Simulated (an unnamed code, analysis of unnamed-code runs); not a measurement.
# V_B in BN (F-43m): charge-transition levels and formation energies

Charge states of V_B in BN (F-43m), set against the band edges. Model: a cell of 64 host atoms with 1 B taken out.

Main program and level: unnamed code; place-levels on r2SCAN runs: charge-transition levels and formation energies with image-charge correction and potential alignment at the atomic sites.

## (1) The starting structure

The cell holds 63 atoms: 31 B and 32 N. Its edges and angles: a = 7.219 Å, b = 7.219 Å, c = 7.219 Å, α = 90.0°, β = 90.0°, γ = 90.0°. It derives from BN (space group F-43m). Nearest the centre at fractional (0.500, 0.500, 0.500): N8 at 1.56 Å, N31 at 1.56 Å, N53 at 1.56 Å, N46 at 1.56 Å, B27 at 2.55 Å, B28 at 2.55 Å, B19 at 2.55 Å, B12 at 2.55 Å.

Coordinates:

```xyz
63
Lattice="7.2195 0.0000 0.0000 0.0000 0.0000 -7.2195 0.0000 7.2195 0.0000" Properties=species:S:1:pos:R:3 pbc="T T T"
B     0.0000    0.0000    0.0000
B     0.0000    1.8049   -1.8049
B     1.8049    1.8049    0.0000
B     1.8049    0.0000   -1.8049
N     0.9024    2.7073   -0.9024
N     0.9024    0.9024   -2.7073
N     2.7073    0.9024   -0.9024
N     2.7073    2.7073   -2.7073
B     0.0000    3.6097    0.0000
B     0.0000    5.4146   -1.8049
B     1.8049    5.4146    0.0000
B     1.8049    3.6097   -1.8049
N     0.9024    6.3170   -0.9024
N     0.9024    4.5122   -2.7073
N     2.7073    4.5122   -0.9024
N     2.7073    6.3170   -2.7073
B     0.0000    0.0000   -3.6097
B     0.0000    1.8049   -5.4146
B     1.8049    1.8049   -3.6097
B     1.8049    0.0000   -5.4146
N     0.9024    2.7073   -4.5122
N     0.9024    0.9024   -6.3170
N     2.7073    0.9024   -4.5122
N     2.7073    2.7073   -6.3170
B     0.0000    3.6097   -3.6097
B     0.0000    5.4146   -5.4146
B     1.8049    5.4146   -3.6097
B     1.8049    3.6097   -5.4146
N     0.9024    6.3170   -4.5122
N     0.9024    4.5122   -6.3170
N     2.7073    4.5122   -4.5122
N     2.7073    6.3170   -6.3170
B     3.6097    0.0000    0.0000
B     3.6097    1.8049   -1.8049
B     5.4146    1.8049    0.0000
B     5.4146    0.0000   -1.8049
N     4.5122    2.7073   -0.9024
N     4.5122    0.9024   -2.7073
N     6.3170    0.9024   -0.9024
N     6.3170    2.7073   -2.7073
B     3.6097    3.6097    0.0000
B     3.6097    5.4146   -1.8049
B     5.4146    5.4146    0.0000
B     5.4146    3.6097   -1.8049
N     4.5122    6.3170   -0.9024
N     4.5122    4.5122   -2.7073
N     6.3170    4.5122   -0.9024
N     6.3170    6.3170   -2.7073
B     3.6097    0.0000   -3.6097
B     3.6097    1.8049   -5.4146
B     5.4146    1.8049   -3.6097
B     5.4146    0.0000   -5.4146
N     4.5122    2.7073   -4.5122
N     4.5122    0.9024   -6.3170
N     6.3170    0.9024   -4.5122
N     6.3170    2.7073   -6.3170
B     3.6097    5.4146   -5.4146
B     5.4146    5.4146   -3.6097
B     5.4146    3.6097   -5.4146
N     4.5122    6.3170   -4.5122
N     4.5122    4.5122   -6.3170
N     6.3170    4.5122   -4.5122
N     6.3170    6.3170   -6.3170
```

Screening for the image-charge correction: ε∞ = 4.61, ε0 = 6.79, computed on the host (DFPT, PBEsol, on the LDA cell), and a cell off the functional's own equilibrium shifts the ionic part.

The cell's shortest repeat is 7.2 Å.

## (2) Charge states

A transition level is the Fermi level at which two charge states cost the same, so each charge needs its own total energy, at its own relaxed structure.

Random displacements of about 0.05 Å break the site symmetry at the start, so that the relaxation can reach a distorted minimum if there is one. Forces are taken at the zone centre alone. The cell holds 1 electron more than the neutral one, with a uniform background that keeps it neutral on the whole. The moment is locked at 2 μB to get this spin state; other moments, where tried, are runs of their own.

The sampling was tested on the host first: at the k-points planned (1x1x1 Gamma-centred) its energy lies 0.041 eV an atom from the dense-mesh value, so the final energies take a denser sampling.

One state's input; the others differ in charge, spin, start and seed, and in occupations where the table says so.

qm1_M2.relax_smeared/input.yaml reads:

```yaml
crystal:
  lattice:
    - [7.21946078, 0.0, 0.0]
    - [0.0, 0.0, -7.21946078]
    - [0.0, 7.21946078, 0.0]
  atoms:
    - { symbol: B, position: [0.0, 0.0, 0.0] }
    - { symbol: B, position: [0.0, 0.25, 0.25] }
    - { symbol: B, position: [0.25, 0.0, 0.25] }
    - { symbol: B, position: [0.25, 0.25, 0.0] }
    - { symbol: "N", position: [0.125, 0.125, 0.375] }
    - { symbol: "N", position: [0.125, 0.375, 0.125] }
    - { symbol: "N", position: [0.375, 0.125, 0.125] }
    - { symbol: "N", position: [0.375, 0.375, 0.375] }
    - { symbol: B, position: [0.0, 0.0, 0.5] }
    - { symbol: B, position: [0.0, 0.25, 0.75] }
    - { symbol: B, position: [0.25, 0.0, 0.75] }
    - { symbol: B, position: [0.25, 0.25, 0.5] }
    - { symbol: "N", position: [0.125, 0.125, 0.875] }
    - { symbol: "N", position: [0.125, 0.375, 0.625] }
    - { symbol: "N", position: [0.375, 0.125, 0.625] }
    - { symbol: "N", position: [0.375, 0.375, 0.875] }
    - { symbol: B, position: [0.0, 0.5, 0.0] }
    - { symbol: B, position: [0.0, 0.75, 0.25] }
    - { symbol: B, position: [0.25, 0.5, 0.25] }
    - { symbol: B, position: [0.25, 0.75, 0.0] }
    - { symbol: "N", position: [0.125, 0.625, 0.375] }
    - { symbol: "N", position: [0.125, 0.875, 0.125] }
    - { symbol: "N", position: [0.375, 0.625, 0.125] }
    - { symbol: "N", position: [0.375, 0.875, 0.375] }
    - { symbol: B, position: [0.0, 0.5, 0.5] }
    - { symbol: B, position: [0.0, 0.75, 0.75] }
    - { symbol: B, position: [0.25, 0.5, 0.75] }
    - { symbol: B, position: [0.25, 0.75, 0.5] }
    - { symbol: "N", position: [0.125, 0.625, 0.875] }
    - { symbol: "N", position: [0.125, 0.875, 0.625] }
    - { symbol: "N", position: [0.375, 0.625, 0.625] }
    - { symbol: "N", position: [0.375, 0.875, 0.875] }
    - { symbol: B, position: [0.5, 0.0, 0.0] }
    - { symbol: B, position: [0.5, 0.25, 0.25] }
    - { symbol: B, position: [0.75, 0.0, 0.25] }
    - { symbol: B, position: [0.75, 0.25, 0.0] }
    - { symbol: "N", position: [0.625, 0.125, 0.375] }
    - { symbol: "N", position: [0.625, 0.375, 0.125] }
    - { symbol: "N", position: [0.875, 0.125, 0.125] }
    - { symbol: "N", position: [0.875, 0.375, 0.375] }
    - { symbol: B, position: [0.5, 0.0, 0.5] }
    - { symbol: B, position: [0.5, 0.25, 0.75] }
    - { symbol: B, position: [0.75, 0.0, 0.75] }
    - { symbol: B, position: [0.75, 0.25, 0.5] }
    - { symbol: "N", position: [0.625, 0.125, 0.875] }
    - { symbol: "N", position: [0.625, 0.375, 0.625] }
    - { symbol: "N", position: [0.875, 0.125, 0.625] }
    - { symbol: "N", position: [0.875, 0.375, 0.875] }
    - { symbol: B, position: [0.5, 0.5, 0.0] }
    - { symbol: B, position: [0.5, 0.75, 0.25] }
    - { symbol: B, position: [0.75, 0.5, 0.25] }
    - { symbol: B, position: [0.75, 0.75, 0.0] }
    - { symbol: "N", position: [0.625, 0.625, 0.375] }
    - { symbol: "N", position: [0.625, 0.875, 0.125] }
    - { symbol: "N", position: [0.875, 0.625, 0.125] }
    - { symbol: "N", position: [0.875, 0.875, 0.375] }
    - { symbol: B, position: [0.5, 0.75, 0.75] }
    - { symbol: B, position: [0.75, 0.5, 0.75] }
    - { symbol: B, position: [0.75, 0.75, 0.5] }
    - { symbol: "N", position: [0.625, 0.625, 0.875] }
    - { symbol: "N", position: [0.625, 0.875, 0.625] }
    - { symbol: "N", position: [0.875, 0.625, 0.625] }
    - { symbol: "N", position: [0.875, 0.875, 0.875] }
  host:
    repeats: [2, 2, 2]
    atoms:
      - { symbol: B, position: [0.0, 0.0, 0.0] }
      - { symbol: B, position: [0.0, 0.5, 0.5] }
      # ... 6 more atoms of the perfect host
total_charge: -1
basis:
  ecutwfc: 500
  xc_grid: 2
hamiltonian:
  xc: r2scan
kpoints:
  mp_grid: { grid: [1, 1, 1] }
magnetization:
  spin_polarized: true
  initial_magnetization: 2
  spin_locking: { lock_magnetization: hard }
scf:
  occupations: { method: fermi_dirac, width: 0.01 }
  max_iter: 60
output:
  forces: true
  charged_corrections:
    epsilon: 4.61
    static_epsilon: 6.79
    defect_position: [0.5, 0.5, 0.5]
relax:
  f_tol: 0.01
  max_steps: 80
  random_displacement: { amplitude: 0.05, seed: 8362 }
checkpoint:
  write: "../qm1_M2.relax_smeared.run"
  compress: false
  write_wavefunctions: true
  write_every: 100000
```

Run with:

```
> dft run input.yaml --threads 4 --pin off --max-ram 8478MiB --backend cpu --events-out ev --progress --plain --runs-dir out
```

The relaxed structure is kept and the sampling changed to a 2×2×2 shifted mesh.

The run of this state that the levels use, under r2SCAN:

qm1_M2.point/input.yaml reads:

```yaml
crystal:
  checkpoint: "../qm1_M2.relax_smeared.run"
  host: checkpoint
total_charge: -1
basis:
  ecutwfc: 500
  xc_grid: 2
hamiltonian:
  xc: r2scan
kpoints:
  mp_grid: { grid: [2, 2, 2], shift: [0.5, 0.5, 0.5] }
magnetization:
  spin_polarized: true
  initial_magnetization: 2
  spin_locking: { lock_magnetization: hard }
scf:
  occupations: { method: fermi_dirac, width: 0.01 }
  max_iter: 60
output:
  forces: true
  eigenvalues: true
  charged_corrections:
    epsilon: 4.61
    static_epsilon: 6.79
    defect_position: [0.5, 0.5, 0.5]
  eigenstates: { localisation: true }
  populations: true
  efg: {}
  band_densities: [{ bands: [v1, v1] }, { bands: [c1, c1] }]
  write_density: true
  write_potential: true
  volumetric_format: npy
checkpoint:
  read: "../qm1_M2.relax_smeared.run"
  write: "../qm1_M2.point.run"
  compress: false
  write_wavefunctions: false
  write_every: 100000
```

Relaxations under r2SCAN at the zone centre alone; times on 4 threads of Arm Neoverse V1, shared host:

```csv
charge,moment (μB),occupations,outcome,steps,largest displacement against the far atoms (Å),time
0,3,fermi-dirac,converged,5,0.14,52 s
−1,2,fermi-dirac,converged,15,0.15,3.5 min
−2,1,fermi-dirac,converged,10,0.14,2.8 min
```

Single points under r2SCAN at a 2×2×2 shifted mesh; times on 4 threads of Arm Neoverse V1, shared host:

```
charge  moment (μB)  occupations    outcome     time
     0            3  fermi-dirac  converged     72 s
    −1            2  fermi-dirac  converged     58 s
    −2            1  fermi-dirac  converged  2.1 min
```

Distances (Å) from the ideal centre to the nearest atoms after relaxation with r2SCAN:

```
charge  moment (μB)      1.      2.      3.      4.      5.      6.
    −2            1  N 1.70  N 1.70  N 1.70  N 1.71  B 2.51  B 2.51
    −1            2  N 1.69  N 1.70  N 1.71  N 1.71  B 2.52  B 2.52
     0            3  N 1.70  N 1.71  N 1.71  N 1.71  B 2.53  B 2.53
```

## (3) Levels against the band edges, r2SCAN

A charged cell interacts with its images and the background, and its potential has another zero than the host's. place-levels removes the first by a point-charge model, screened by the static dielectric constant since the ions have relaxed around the charge, and the second by comparing potentials at atoms far from the defect.

The host is a run of the defect-free crystal in the same cutoffs, grids and k-points, so that basis and sampling errors cancel in part in the differences. The host is run in a cell of 8 atoms on a matching mesh. Its band edges are searched through the zone by a band path, so the gap is smaller than, or equal to, that on the mesh. Chemical potentials are energies per atom of B (alpha-rhombohedral (B12)), run with the same functional and cutoff.

levels.point.yaml reads:

```yaml
host:
  run: host.point.run
states: [q0_M3.point.run, qm1_M2.point.run, qm2_M1.point.run]
geometry_from:
  q0_M3.point.run: q0_M3.relax_smeared.run
  qm1_M2.point.run: qm1_M2.relax_smeared.run
  qm2_M1.point.run: qm2_M1.relax_smeared.run
chemical_potentials:
  B:
    energy: -156.553983
    dataset: "<sha256 of the dataset>"
epsilon: 4.61
static_epsilon: 6.79
vertical:
  - { from: qm1_M2.point.run, to: qm1_M2.point_neutral.run }
  - { from: qm2_M1.point.run, to: qm2_M1.point_neutral.run }
```

Run with:

```
> dft place-levels levels.point.yaml -- --threads 4 --pin off --max-ram 8478MiB
```

Numbers of over 12 decimals in the logs are rounded to 6 here.

What it wrote:

```text
[... repeated set-up lines and file paths are left out, and long positions are rounded to six places ...]
(0/-1) 1.527 eV above the valence edge, 3.476 eV under the conduction edge
(-1/-2) 2.351 eV above the valence edge, 2.652 eV under the conduction edge
formation energy of charge 0: +7.960 eV with the Fermi level at the valence edge
formation energy of charge -1: +9.487 eV with the Fermi level at the valence edge
formation energy of charge -2: +11.838 eV with the Fermi level at the valence edge
vertical -1 to 0: no energy, since no alignment is typed
  the change from vertical[0].from (qm1_M2.point.run) to vertical[0].to (qm1_M2.point_neutral.run): by its potential at epsilon 4.61 it stands at 0.506 0.500 0.500, with an rms radius of about 2.4 Å (1.4 1.4 1.4 Å across the planes of the cell's vectors); [...]
vertical -2 to 0: no energy, since no alignment is typed
  the change from vertical[1].from (qm2_M1.point.run) to vertical[1].to (qm2_M1.point_neutral.run): by its potential at epsilon 4.61 it stands at 0.500 0.499 0.499, with an rms radius of about 2.5 Å (1.5 1.4 1.5 Å across the planes of the cell's vectors); [...]
  edges by r2scan, gap 5.003 eV; the host is sampled to repeats of 20.42 Å
  the defect's cells are sampled to repeats of 20.42 Å, like sampling
  charge 0: +0.000 eV for its dipole among its images, +0.000 omitted
  charge -1: -17231.0914 eV with its correction of +0.683 eV, at epsilon 6.79, aligned at sites: -0.2666 eV, mean over 35 atomic sites at or beyond 3.61 Å from the defect at [0.5000, 0.5000, 0.5000], with +0.000000 for the charge's moments and without [...]
  charge -2: -17217.6613 eV with its correction of +2.018 eV, at epsilon 6.79, aligned at sites: -0.1757 eV, mean over 35 atomic sites at or beyond 3.61 Å from the defect at [0.5000, 0.5000, 0.5000], with +0.000000 for the charge's moments and without [...]
  states[2] (qm2_M1.point.run): levels filled in part (TS 0.005 eV): its energy is of no whole electron's
  of states[0] (q0_M3.point.run): stability_check_not_made
  of states[1] (qm1_M2.point.run): it parts from the run at its places by a charge that spreads by about 1.4 Å along one vector (1.3 Å or more is wide), by its potential at epsilon 4.61, taken for that of held ions (one typed too small widens it), where the [...]
  of states[2] (qm2_M1.point.run): it parts from the run at its places by a charge that spreads by about 1.5 Å along one vector (1.3 Å or more is wide), by its potential at epsilon 4.61, taken for that of held ions (one typed too small widens it), where the [...]
  of vertical[0].from (qm1_M2.point.run): stability_check_not_made; [...]
  of vertical[0].to (qm1_M2.point_neutral.run): it set out from the moments of a save, which an earlier run chose (saved_moments_taken); stability_check_not_made
  vertical[1].from (qm2_M1.point.run): levels filled in part (TS 0.005 eV): its energy is of no whole electron's
  of vertical[1].from (qm2_M1.point.run): stability_check_not_made; [...]
  of vertical[1].to (qm2_M1.point_neutral.run): stability_check_not_made
```

It took 0.39 s on 4 threads of Arm Neoverse V1, shared host.

Levels between the charges placed, in eV above the valence top:

```
        gap (eV)  (0/−1)  (−1/−2)
r2SCAN      5.00    1.53     2.35
```

Corrections by state:

```
charge  moment (μB)  image terms and alignment (eV)  band filling (eV)  ε used  over the lowest of its charge, as the program ranks them, band filling apart (eV)
     0          3.0                           0.000                  -       -                                                                              0.000
    −1          2.0                           0.683                  -    6.79                                                                              0.000
    −2          1.0                           2.018                  -    6.79                                                                              0.000
```

The charged structures listed were also run neutral, and place-levels reads from each pair, by the potential or the spins, how wide the charge is by which they differ; that can be the carrier of either run.

| charge | rms radius (Å) | spread where it is widest against the cell (Å) | wide from (Å) | reading |
| --- | --- | --- | --- | --- |
| −1 | 2.4 | 1.37 | 1.25 | wide |
| −2 | 2.5 | 1.48 | 1.25 | wide |

The neutral runs of these pairs need not share the spin of the lowest neutral state, and very wide values only mean spread over the cell.

From the program's caveats on the states, each cut to its opening words:

- charge 0 (3 μB), −1 (2 μB), −2 (1 μB): flagged: stability check not made
- charge −1 (2 μB): it parts from the run at its places by a charge that spreads by about 1.4 Å along one vector (1.3 Å or more is wide), by its potential at epsilon 4.61, taken [...]
- charge −1 (2 μB): the host's ions (past the first shell or, of a walk that freed a part, those that it held) aren't shown at rest: they stand up to 0.046 Å off their sites, 1.20 [...]
- charge −2 (1 μB): it parts from the run at its places by a charge that spreads by about 1.5 Å along one vector (1.3 Å or more is wide), by its potential at epsilon 4.61, taken [...]
- charge −2 (1 μB): its alignment with the host at atomic sites is doubtful: the mean over the far sites moves by -0.0668 eV from their farther parts to their nearer, more than [...]

Chemical potentials of the elements' reference phases, run alike. Formation energy by charge state (elemental references; gap 5.00 eV):

| charge | at valence top (eV) | at conduction bottom (eV) | correction included (eV) |
| --- | --- | --- | --- |
| 0 | 7.96 | 7.96 | 0.00 |
| −1 | 9.49 | 4.48 | 0.68 |
| −2 | 11.84 | 1.83 | 2.02 |

(Fermi level (eV), lowest formation energy (eV)): (0.00, 7.96), (0.45, 7.96), (0.91, 7.96), (1.36, 7.96), (1.82, 7.67), (2.27, 7.22), (2.73, 6.38), (3.19, 5.47), (3.64, 4.56), (4.09, 3.65), (4.55, 2.74), (5.00, 1.83)

## (4) The same at the relaxations' own k-points

The relaxations' own energies give the levels at their sampling, for comparison.

levels.relax_mesh.yaml reads:

```yaml
host:
  run: host.relax.run
states: [q0_M3.relax_smeared.run, qm1_M2.relax_smeared.run, qm2_M1.relax_smeared.run]
chemical_potentials:
  B:
    energy: -156.553983
    dataset: "<sha256 of the dataset>"
```

Run with:

```
> dft place-levels levels.relax_mesh.yaml -- --threads 4 --pin off --max-ram 8478MiB
```

What it wrote:

```text
(0/-1) 1.854 eV above the valence edge, 3.120 eV under the conduction edge
(-1/-2) 2.495 eV above the valence edge, 2.479 eV under the conduction edge
formation energy of charge 0: +7.171 eV with the Fermi level at the valence edge
formation energy of charge -1: +9.025 eV with the Fermi level at the valence edge
formation energy of charge -2: +11.520 eV with the Fermi level at the valence edge
  edges by r2scan, gap 4.974 eV; the host is sampled to repeats of 7.22 Å
[... the lines on each state left out ...]
```

It took 0.13 s on 4 threads.

Levels between neighbouring charges, in eV above the valence top:

```
                       gap (eV)  (0/−1)  (−1/−2)
the zone centre alone      4.97    1.85     2.50
 a 2×2×2 shifted mesh      5.00    1.53     2.35
```

Going from the zone centre alone to a 2×2×2 shifted mesh moves the levels that carry no band-filling term by up to 0.33 eV and formation energies against the elements by up to 0.79 eV.

## (5) Outcome

```
gap of the host                                                             : 5.00 eV (r2SCAN)
level (0/minus 1)                                                           : 1.53 eV above the valence top
level (minus 1/minus 2)                                                     : 2.35 eV above the valence top
lowest of the charges placed, just above the valence top (0.02 eV)          : 0
lowest of the charges placed, just below the conduction bottom (0.02 eV)    : −2
lowest formation energy at mid-gap of the charges run, elemental references : 6.83 eV
```

In words: Of the charges placed (−2, −1 and 0), the lowest changes at 1.53 eV (0/−1) and 2.35 eV (−1/−2) above the valence top, in a gap of 5.00 eV. Charges above 0 and below −2 were not placed, so these runs say nothing of levels that involve them. States placed: 0 at 3 μB; −1 at 2 μB; −2 at 1 μB. Other spin states or structures, where not listed, weren't placed. Corrections reach 2.0 eV, so the cell is small for these charges and their levels are rough. Going from the zone centre alone to a 2×2×2 shifted mesh moves the levels that carry no band-filling term by up to 0.33 eV and formation energies against the elements by up to 0.79 eV. The program doubts the alignment of potentials for at least one state, a sign that the cell is small. What this leaves open: the images are only 7.2 Å apart; r2SCAN makes the gap too small and tends to spread out bound carriers; where a gas molecule sets a chemical potential or the host's formation energy, its binding is uncorrected; force components of up to 0.78 eV/Å remain in a run at the final settings.

[Logs are printed without paths, hosts, clocks, repeated set-up lines and the standing remarks that a program may print on its own settings, such as how far it seeks lower states.]

[Hosts, paths, dates, database ids (printed as entryN), source tags and the programs' standing remarks are cut or masked in the printed files.]

[Where a table of states has a column of steps, it counts the stored structures, which are thinned; the runs took as many ionic steps or more.]

[A defect's name tells the site on which it was built; relaxed atoms can leave that site.]

[For some hosts the program warned that the k-mesh of the response run may be too coarse for force constants and the static dielectric constant; such warnings are not shown here.]
